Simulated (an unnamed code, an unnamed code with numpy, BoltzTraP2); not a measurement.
# What limits the mobility in NaC

Estimate the carrier mobilities of NaC from masses, dielectric constants, phonons and deformation potentials.

Method: DFT PBE, scalar-relativistic, plane waves, PAW, in the unnamed code.

## Step 1: The structure

Symmetry: Immm, No. 71, orthorhombic system. Conventional cell: a = 4.174 Å, b = 5.432 Å, c = 6.371 Å, α = 90.00°, β = 90.00°, γ = 90.00°. Nearest to Na lie 6 C at 2.60 to 2.72 Å. C has 1 C at 1.26 Å and 6 Na at 2.60 to 2.72 Å nearest. Farther neighbours are not listed.

## Step 2: Tighter thresholds

The runs that follow take small differences, which need a base closer to rest than an ordinary relaxation gives.

input.yaml reads:

```yaml
crystal:
  lattice:
    - [-2.0869178691, 2.7160474092, 3.1854047785]
    - [2.0869178691, -2.7160474092, 3.1854047785]
    - [2.0869178691, 2.7160474092, -3.1854047785]
  atoms:
    - { symbol: Na, position: [0.7553244497, 0.7553244497, 0.0] }
    - { symbol: Na, position: [0.2446755503, 0.2446755503, 0.0] }
    - { symbol: C, position: [0.6161426925, 0.0, 0.6161426925] }
    - { symbol: C, position: [0.3838573075, 0.0, 0.3838573075] }
kpoints:
  mp_grid: { grid: [8, 8, 8] }
hamiltonian:
  xc: pbe
scf:
  occupations: { method: fixed }
output:
  forces: true
  stress: true
  eigenvalues: true
relax:
  adjacent_minimum: "off"
  f_tol: 0.001
  max_steps: 60
  cell: { stress_tol: 0.01 }
```

Started as:

```
$ dft run input.yaml --threads 2 --pin off --max-ram 5120MiB --backend cpu --events-out ev --progress --plain --runs-dir out
```

Numbers of over 12 decimals in the logs are rounded to 6 here.

The program printed:

```text
Engine: dft, aarch64-unknown-linux-gnu
Pseudopotentials: kind: paw
Pseudopotential: Na, paw, valence charge 9, recommended cutoff 420 eV (normal), Na.paw
Pseudopotential: C, paw, valence charge 4, recommended cutoff 420 eV (normal), C.paw
Functional definition: PBE
  parameter kappa = 0.804
  parameter beta = 0.066725
  exchange = pbe_x(kappa = kappa, mu = beta*pi^2/3)
[...]
cell:  # Å, volume = 72.2136 Å³
    - [-2.087182, 2.715463, 3.185333]
    - [2.087182, -2.715463, 3.185333]
    - [2.087182, 2.715463, -3.185333]
  atoms:
    - { symbol: Na, position: [0.755146, 0.755146, 0] }
    - { symbol: Na, position: [0.244854, 0.244854, 0] }
    - { symbol: C, position: [0.616167, 0.0, 0.616167] }
    - { symbol: C, position: [0.383833, 0.0, 0.383833] }
[key lines of the parts left out:]
SCF converged after 7 iterations
Free energy (F): -3473.832700 eV
Fermi energy:    1.317356 eV
P = ⅓ Tr σ = -0.0006 GPa (-0.006 kbar)
```

The job ended after 10 s (2 threads of Arm Neoverse V2, shared host; peak memory 0.39 GiB).

Little changed from the start: no atom moved by 0.005 Å and no cell edge by 0.1 %.

Numbers from this step:

```
free energy                         : -3473.8327 eV
pressure                            : -6.21e-4 GPa
energy per atom                     : -868.4582 eV
volume per atom                     : 18.05 Å³
VBM k                               : 0.25, 0.25, 0.25
CBM k                               : 0, 0, -0.5
gap on the ground-state mesh        : 3.502 eV
direct gap on the ground-state mesh : 3.535 eV
```

## Step 3: Curvature at the band edges

The curvature is taken from levels at small steps around each extremum, in 13 directions and at two step lengths.

input.yaml reads:

```yaml
crystal:
  lattice:
    - [-2.0871819034, 2.7154634193, 3.1853333038]
    - [2.0871819034, -2.7154634193, 3.1853333038]
    - [2.0871819034, 2.7154634193, -3.1853333038]
  atoms:
    - { symbol: Na, position: [0.7551457226, 0.7551457226, 0.0] }
    - { symbol: Na, position: [0.2448542774, 0.2448542774, 0.0] }
    - { symbol: C, position: [0.6161670949, 0.0, 0.6161670949] }
    - { symbol: C, position: [0.3838329051, 0.0, 0.3838329051] }
kpoints:
  mp_grid: { grid: [8, 8, 8] }
hamiltonian:
  xc: pbe
scf:
  occupations: { method: gaussian, width: 0.01 }
  n_extra_bands: 10
output:
  eigenvalues: true
  eigenstates:
    kpoints:
      - [0.0, 0.0, -0.5]
      - [-0.002657483, 0.002657483, -0.497342517]
      - [0.003457435, -0.003457435, -0.496542565]
      - [0.004055692, 0.004055692, -0.504055692]
      - [0.000565652, -0.000565652, -0.4956761]
      - [-0.0043239, 0.0043239, -0.500565652]
      - [0.000988684, 0.004746931, -0.500988684]
      - [-0.004746931, -0.000988684, -0.495253069]
      [... 151 more points cut here ...]
checkpoint:
  read: start.run
  write: ck
  compress: false
  write_wavefunctions: false
  write_every: 100000
```

The program printed:

```text
Warning: checkpoint.read: basis.xc_grid differs: saved 2, current 1 (points along each axis for each point of the dense box; where the key is left out runs that use forces, runs that use the stress, dielectric runs by a finite field, finite-displacement phonons, runs of phonons.displacement_patterns under a GGA or a meta-GGA, phonons by method: dfpt, dielectric runs by the response, runs on support functions, runs on [...]
[...]
--- Band table (eV; the first three rows and the last of 95) ---
  k-point 0: bands = [... 9 lower, -1.3328, -0.2260, 0.5506, 0.6470, 5.7159, 7.0300, 7.1576, 10.4335, ... 6 higher]
  k-point 1: bands = [... 9 lower, -1.4739, -0.1014, 0.4994, 0.6715, 5.8018, 6.7167, 7.2394, 10.3892, ... 6 higher]
  k-point 2: bands = [... 9 lower, -1.6910, -0.0587, 0.3841, 0.8801, 5.8492, 5.9782, 7.7536, 10.6303, ... 6 higher]
  k-point 94: bands = [... 9 lower, -1.8406, -0.5173, 0.4151, 0.8836, 7.1397, 8.0547, 8.0599, 8.3148, ... 6 higher]
[key lines of the parts left out:]
SCF converged after 2 iterations
Free energy (F): -3473.832526 eV
Fermi energy:    3.068218 eV
```

It took 5.6 s on 2 threads; peak memory 0.38 GiB.

Numbers from this step:

| Quantity | Value |
| --- | --- |
| free energy | -3473.8325 eV |
| energy per atom | -868.4581 eV |
| gap | 3.502 eV |
| least direct gap at the extrema | 3.535 eV |

Principal masses from central differences at 0.008 and 0.03 1/Å; none where several bands meet, where no mass tensor could be fitted or where the gap at the point is too small for a parabola. Band extrema:

| band | point | k1 | k2 | k3 | valleys in the zone | degeneracy | E - E_VBM (eV) | direct gap there (eV) | m1 (m_e) | m2 (m_e) | m3 (m_e) | DOS mass of one valley (m_e) | conductivity mass (m_e) | non-parabolicity (1/eV) |
| --- | --- | --- | --- | --- | --- | --- | --- | --- | --- | --- | --- | --- | --- | --- |
| conduction | T | 0 | 0 | -0.5 | 2 | 1 | 3.502 | 3.535 | 0.727 | 0.737 | 1.33 | 0.893 | 0.861 | - |
| conduction | Γ | 0 | 0 | 0 | 1 | 1 | 4.399 | 5.069 | 0.895 | 1.79 | 4.78 | 1.97 | 1.59 | - |
| valence | W | 0.25 | 0.25 | 0.25 | 2 | 1 | 0 | 3.808 | 0.89 | 5.12 | 12.6 | 3.86 | 2.15 | - |

The refined gap is 3.502 eV, within a few meV of the value on the ground-state mesh.

## Step 4: Deformation potentials

Levels of different cells share no zero. Differences between bands need none; single edges are taken against the potential at the nuclei and a deep semicore band.

This step: DFT PBE, scalar-relativistic, plane waves, PAW (unnamed code with numpy post-processing).

Numbers from this step:

```
modulus for uniform scaling (Voigt)     : 30.2 GPa
conduction volume potential             : 3.217 eV, from the deepest semicore band
valence volume potential                : 2.311 eV, from the deepest semicore band
longitudinal constants                  : 45.9, 80.9, 58.4 GPa, along x, y and z of the run's Cartesian frame, ions relaxed
effective acoustic potentials           : 3.36, 2.46 eV, electrons and holes, as the scattering model takes them: the volume part, with a shear part where a uniaxial potential or b and d were obtained; below cubic symmetry the r.m.s. over the strain directions that were run, each counted once
bulk modulus                            : 28.6 GPa
volume deformation potential of the gap : 0.905 eV, dE_gap/dlnV
pressure coefficient of the gap         : -25.7 meV/GPa
```

Central differences at +-0.005; hydro per unit volume strain; mean over a degenerate set; potential at the nuclei: smooth potential under a Gaussian of 0.2 Å, mean over atoms; neither reference gives absolute potentials. Deformation, by row:

| strain | band | point | kx (Å⁻¹) | ky (Å⁻¹) | kz (Å⁻¹) | dE/d(strain), from the electrostatic potential at the nuclei (eV) | the same from the deepest semicore band (eV) | lowest branch less the mean (eV) | highest branch less the mean (eV) |
| --- | --- | --- | --- | --- | --- | --- | --- | --- | --- |
| hydro | conduction | T | 0.753 | -0.578 | 0 | 2.399 | 3.217 | - | - |
| hydro | valence | W | 0.753 | -0.578 | -0.493 | 1.493 | 2.311 | - | - |
| xx | conduction | T | 0.753 | -0.578 | 0 | 2.454 | 3.271 | - | - |
| xx | valence | W | 0.753 | -0.578 | -0.493 | 1.302 | 2.119 | - | - |
| yy | conduction | T | 0.753 | -0.578 | 0 | 3.56 | 4.348 | - | - |
| yy | valence | W | 0.753 | -0.578 | -0.493 | 0.73 | 1.518 | - | - |
| zz | conduction | T | 0.753 | -0.578 | 0 | 1.214 | 2.049 | - | - |
| zz | valence | W | 0.753 | -0.578 | -0.493 | 2.528 | 3.363 | - | - |

One per cent more volume, by uniform scaling, moves the gap of 3.50 eV by +9 meV.

## Step 5: Zone-centre phonons and dielectric response

Polar scattering is set by the two dielectric constants and the longitudinal optical modes, which linear response at the zone centre gives.

This step: DFT PBE, scalar-relativistic, plane waves, PAW (unnamed code).

input.yaml, the sections that differ from step 3:

```yaml
scf:
  occupations: { method: fixed }
output:
  eigenvalues: true
phonons:
  method: dfpt
  dielectric: true
  rigid_motions: translations
# crystal, kpoints, hamiltonian: as in step 3
# checkpoint: removed
```

The program printed:

```text
[...]
Crystal: 4 atoms, lattice volume = 72.214 Å³
Basis set: ecut = 420 eV, 1389 PW (Γ), exchange–correlation on 64×64×64 points (8 copies of the dense FFT grid, shifted against one another)
Bands: 17, of which v1, the nominal top of the filled ones, is band 13 counted from 1 (12 counted from 0)
Symmetry: 8 space group operations
k-points: 260 of 512 (irreducible under 1 space group operation, time reversal used)
[...]
optical modes at Γ + LO–TO along q̂ = [1.0000, 0.0000, 0.0000]:
      ω (cm⁻¹)  modes    IR ((D/Å)²/amu)
[...]
optical modes at Γ + LO–TO along q̂ = [0.0000, 1.0000, 0.0000]:
      ω (cm⁻¹)  modes    IR ((D/Å)²/amu)
[...]
optical modes at Γ + LO–TO along q̂ = [0.0000, 0.0000, 1.0000]:
      ω (cm⁻¹)  modes    IR ((D/Å)²/amu)
[...]
228.19      1             5.3698
        229.17      1             0.0000
        348.93      1             5.9330
       1857.43      1             0.0000
[key lines of the parts left out:]
SCF converged after 8 iterations
Free energy (F): -3473.832700 eV
Fermi energy:    1.317356 eV
```

Run time: 2.3 min. Hardware: 2 threads; peak memory 1.3 GiB; 4.4 min of CPU time.

Numbers from this step:

```
free energy     : -3473.8327 eV
energy per atom : -868.4582 eV
CBM k           : -0.5, -0.5, 0
point group     : mmm
```

ε∞:

```
2.44 0.00 0.00
0.00 2.93 0.00
0.00 0.00 2.49
```

ε₀ (ions relaxed, fixed cell):

```
5.96 0.00 0.00
0.00 5.98 0.00
0.00 0.00 5.90
```

Born charge (rows field, columns displacement) (e), principal values of the symmetric part by kind of site:

| atom | atoms with these values | low | middle | high | mean |
| --- | --- | --- | --- | --- | --- |
| Na1 | 2 | 0.96 | 1.01 | 1.01 | 0.99 |
| C3 | 2 | -1.01 | -1.01 | -0.96 | -0.99 |

In full for C3:

```
-1.01  0.00  0.00
 0.00 -0.96  0.00
 0.00  0.00 -1.01
```

No LO-TO term; unit eigenvectors of the mass-weighted matrix. The modes at Γ (shares of kinetic energy by element, %):

| mode | frequency (cm⁻¹) | symmetry | Na % | C % |
| --- | --- | --- | --- | --- |
| 1 | 0.0 | - | 66 | 34 |
| 2 | 0.0 | - | 66 | 34 |
| 3 | 0.0 | - | 66 | 34 |
| 4 | 154.0 | B2g | 100 | 0 |
| 5 | 186.5 | B3g | 98 | 2 |
| 6 | 205.2 | Ag | 100 | 0 |
| 7 | 224.9 | - | 34 | 66 |
| 8 | 225.0 | - | 0 | 100 |
| 9 | 226.8 | - | 34 | 66 |
| 10 | 228.2 | - | 34 | 66 |
| 11 | 229.2 | - | 2 | 98 |
| 12 | 1857.4 | Ag | 0 | 100 |

Displacements in mode 4 (154.0 cm⁻¹), the largest set to 1:
```
Na1 -1.00  0.00  0.00
Na2  1.00  0.00  0.00
C3   0.00  0.00  0.00
C4   0.00  0.00  0.00
```

Displacements in mode 12 (1857.4 cm⁻¹), the largest set to 1:
```
Na1  0.00  0.00  0.00
Na2  0.00  0.00  0.00
C3   0.00  1.00  0.00
C4   0.00 -1.00  0.00
```

The ions raise the dielectric constant from 2.62 to 5.95, as means over the axes. At Γ itself the modes leave out the LO-TO term; with it the longitudinal polar modes lie above their transverse partners.

## Step 6: Polaron and mobility models

The masses and dielectric data now enter closed formulas: Feynman's polaron for polar coupling.

This step: DFT PBE, scalar-relativistic, plane waves, PAW (unnamed code with numpy post-processing).

Isotropic Froehlich model, one effective LO mode; binding, v, w, mass and radius near 0 K, while the mobility takes v and w at 300 K. Polarons, by row:

| carrier | Froehlich alpha | alpha hw (meV) | Feynman binding energy (meV) | v | w | model mass v²/w² (band masses) | radius (Å) | Hellwarth mobility at 300 K (cm²/Vs) |
| --- | --- | --- | --- | --- | --- | --- | --- | --- |
| electron | 3.61 | 153 | 163 | 3.53 | 2.39 | 2.18 | 12.6 | 5.3 |
| hole | 7.51 | 318 | 381 | 6.76 | 1.46 | 21.5 | 3.29 | 0.326 |

Polar modes alone. Table of electron mobility, Hellwarth polaron by temperature:

| temperature (K) | electron mobility, Hellwarth polaron (cm²/Vs) |
| --- | --- |
| 100 | 67 |
| 150 | 17.7 |
| 200 | 9.42 |
| 300 | 5.3 |
| 400 | 4.11 |
| 500 | 3.55 |
| 700 | 3.02 |

Polar modes alone. Table of hole mobility, Hellwarth polaron by temperature:

| temperature (K) | hole mobility, Hellwarth polaron (cm²/Vs) |
| --- | --- |
| 100 | 7.78 |
| 150 | 1.66 |
| 200 | 0.719 |
| 300 | 0.326 |
| 400 | 0.248 |
| 500 | 0.229 |
| 700 | 0.228 |

Formulas: α = (e²/4πε₀ħ)(1/ε∞ − 1/ε₀)√(m/2ħω) with the density-of-states mass of one valley; Feynman's variational v and w at temperature (Ōsaka), with Hellwarth's mobility on the conductivity mass; acoustic rate ∝ D² kT g(E)/C; Brooks–Herring impurities; elastic rates added at each energy, and the polar term solved with its in-scattering on Rode's ladder of energies E ± ħω; hydrogenic level 13.6 eV · m/ε₀² on the conductivity mass.

The models took:

| Quantity | Value |
| --- | --- |
| masses from | DFT PBE, scalar-relativistic, plane waves, PAW  |
| coupling from | DFT PBE, scalar-relativistic, plane waves, PAW  |
| ε∞ | 2.621  |
| ε static | 5.945  |
| LO energy | 42.41 meV, effective (Hellwarth-Biaggio B) |
| longitudinal modulus | 61.7 GPa |
| potential reference | deepest semicore band  |
| electron DOS mass | 0.893 m_e, one valley and band |
| electron conductivity mass | 0.861 m_e |
| electron valleys or bands | 2  |
| hole DOS mass | 3.86 m_e, one valley and band |
| hole conductivity mass | 2.15 m_e |
| hole valleys or bands | 2  |

## Step 7: Outcome

| Property | Result |
| --- | --- |
| electron polaron | α = 3.61, binding 163 meV, Hellwarth mobility (polar modes) 5.3 cm²/Vs at 300 K |
| hole polaron | α = 7.51, binding 381 meV, Hellwarth mobility (polar modes) 0.326 cm²/Vs at 300 K |

The electron couples with intermediate strength. The hole couples strongly (α over 6): the continuum model fails near the lattice spacing, and a small polaron is likely. No relaxation-time mobility is given for the electron: its polar coupling is too strong for a scattering picture. No relaxation-time mobility is given for the hole: its polar coupling is too strong for a scattering picture. The continuum model cannot tell whether a carrier traps itself on a few atoms, as holes do in many halides and oxides. The polaron radius of the hole lies under the size of the cell, where the continuum picture fails. The pressure coefficient in the table follows from the strain along each axis, since pressure strains this cell unevenly. The masses differ strongly by direction, which one averaged mobility hides. These are closed-form models on parabolic, isotropic bands, good for trends. They leave out intervalley, optical deformation and piezoelectric scattering, so where polar coupling is weak the mobilities can be several times too high, for holes up to ten times. Semilocal functionals usually give gaps that are too small, and light masses that are too light along with them. Below cubic symmetry pressure strains the axes unequally, so the pressure coefficient is built from the potentials along the axes and differs from −a/B.

[Launcher and loader lines and one remark on files are left out of these logs.]

[Logs are printed without paths, hosts, clocks, repeated set-up lines and the standing remarks that a program may print on its own settings, such as how far it seeks lower states.]

[Hosts, paths, dates, database ids (printed as entryN), source tags and the programs' standing remarks are cut or masked in the printed files.]
